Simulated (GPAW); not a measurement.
A computed O K-edge spectrum of one site in a crystal of Mo, Na and O, with its zero at a photon energy of about 525.8 eV (raw 534.7 eV, less 8.8 eV of added terms; LDA puts this hole about 4 eV below PBE, itself good to a few eV). Method: GPAW, LDA, full core hole (charged cell) in a small cell, dipole transitions, broadening that rises with energy.

Energy from the lowest empty level; intensity scaled to a mean of 1 over the first 20 eV:

```tsv
E (eV)	intensity
-2.0	0.00
-1.5	0.00
-1.0	0.05
-0.5	0.86
0.0	2.71
0.5	1.68
1.0	1.21
1.5	2.79
2.0	2.29
2.5	0.70
3.0	0.31
3.5	0.39
4.0	0.35
4.5	0.53
5.0	0.87
5.5	0.89
6.0	0.85
6.5	0.92
7.0	1.07
7.5	1.40
8.0	1.69
8.5	1.73
9.0	1.53
9.5	1.25
10.0	1.01
10.5	0.80
11.0	0.60
11.5	0.46
12.0	0.41
12.5	0.45
13.0	0.56
13.5	0.73
14.0	0.92
14.5	1.08
15.0	1.17
15.5	1.17
16.0	1.09
16.5	0.98
17.0	0.87
17.5	0.80
18.0	0.75
18.5	0.72
19.0	0.69
19.5	0.66
20.0	0.65
20.5	0.65
21.0	0.67
21.5	0.71
22.0	0.77
22.5	0.84
23.0	0.92
23.5	0.99
24.0	1.05
24.5	1.10
25.0	1.13
25.5	1.12
26.0	1.07
26.5	1.01
27.0	0.93
27.5	0.85
28.0	0.80
28.5	0.76
29.0	0.74
29.5	0.73
30.0	0.72
30.5	0.71
31.0	0.70
31.5	0.69
32.0	0.68
```

**Question.** What surroundings does the absorber have?

A K edge sees empty p states; the first features are O p mixed into the empty d states of the Mo neighbours, and the broad ones above probably into the cations' higher empty bands. It is atom 7 of Na2MoO4 (Fd-3m), with 1 Mo at 1.77 Å (terminal, site symmetry 3m). Its main maxima below 24 eV lie at 0.1 eV (2.79), 1.7 eV (2.94), 8.3 eV (1.75) and 15.2 eV (1.18). A near-edge spectrum doesn't fix the structure by itself; it is matched against candidates. The holes are only 6.4 Å apart, so the shape is probably not converged with cell size; no larger cell was run here. The mesh is coarse (0.30 Å⁻¹ between points), so small maxima may be mesh ripples. Lifetime broadening is put in by hand, and intensities beyond about 20 eV depend on it and on the partial waves. The structure is a published determination, not relaxed.

Run times and hardware (GPAW, LDA, Na2MoO4, 14 atoms, cutoff 500 eV), all on 4 MPI ranks of Intel Xeon 6975P-C (Granite Rapids), shared host:

| run | k-mesh | spectrum's k-mesh | empty bands | core hole | wall time |
| --- | --- | --- | --- | --- | --- |
| SCF | 5×5×5 | – | – | – | 44 s |
| core-level spectrum | 4×4×4 | 4×4×4 | 125 | FCH | 1.7 min |

[Banner, clock and machine lines of the logs are left out without a mark of their own.]

[Logs are printed without paths, hosts, clocks, repeated set-up lines and the standing remarks that a program may print on its own settings, such as how far it seeks lower states.]

[Hosts, paths, dates, database ids (printed as entryN), source tags and the programs' standing remarks are cut or masked in the printed files.]

[Lists of maxima count a maximum above −3 eV only where it reaches 4 % of the highest in the window and stands out from its surroundings by 2 % of it (1.5 % where it reaches 55 %); shoulders and weaker maxima are passed over, and of the rest the first, up to two pre-edge ones and the few strongest are named.]
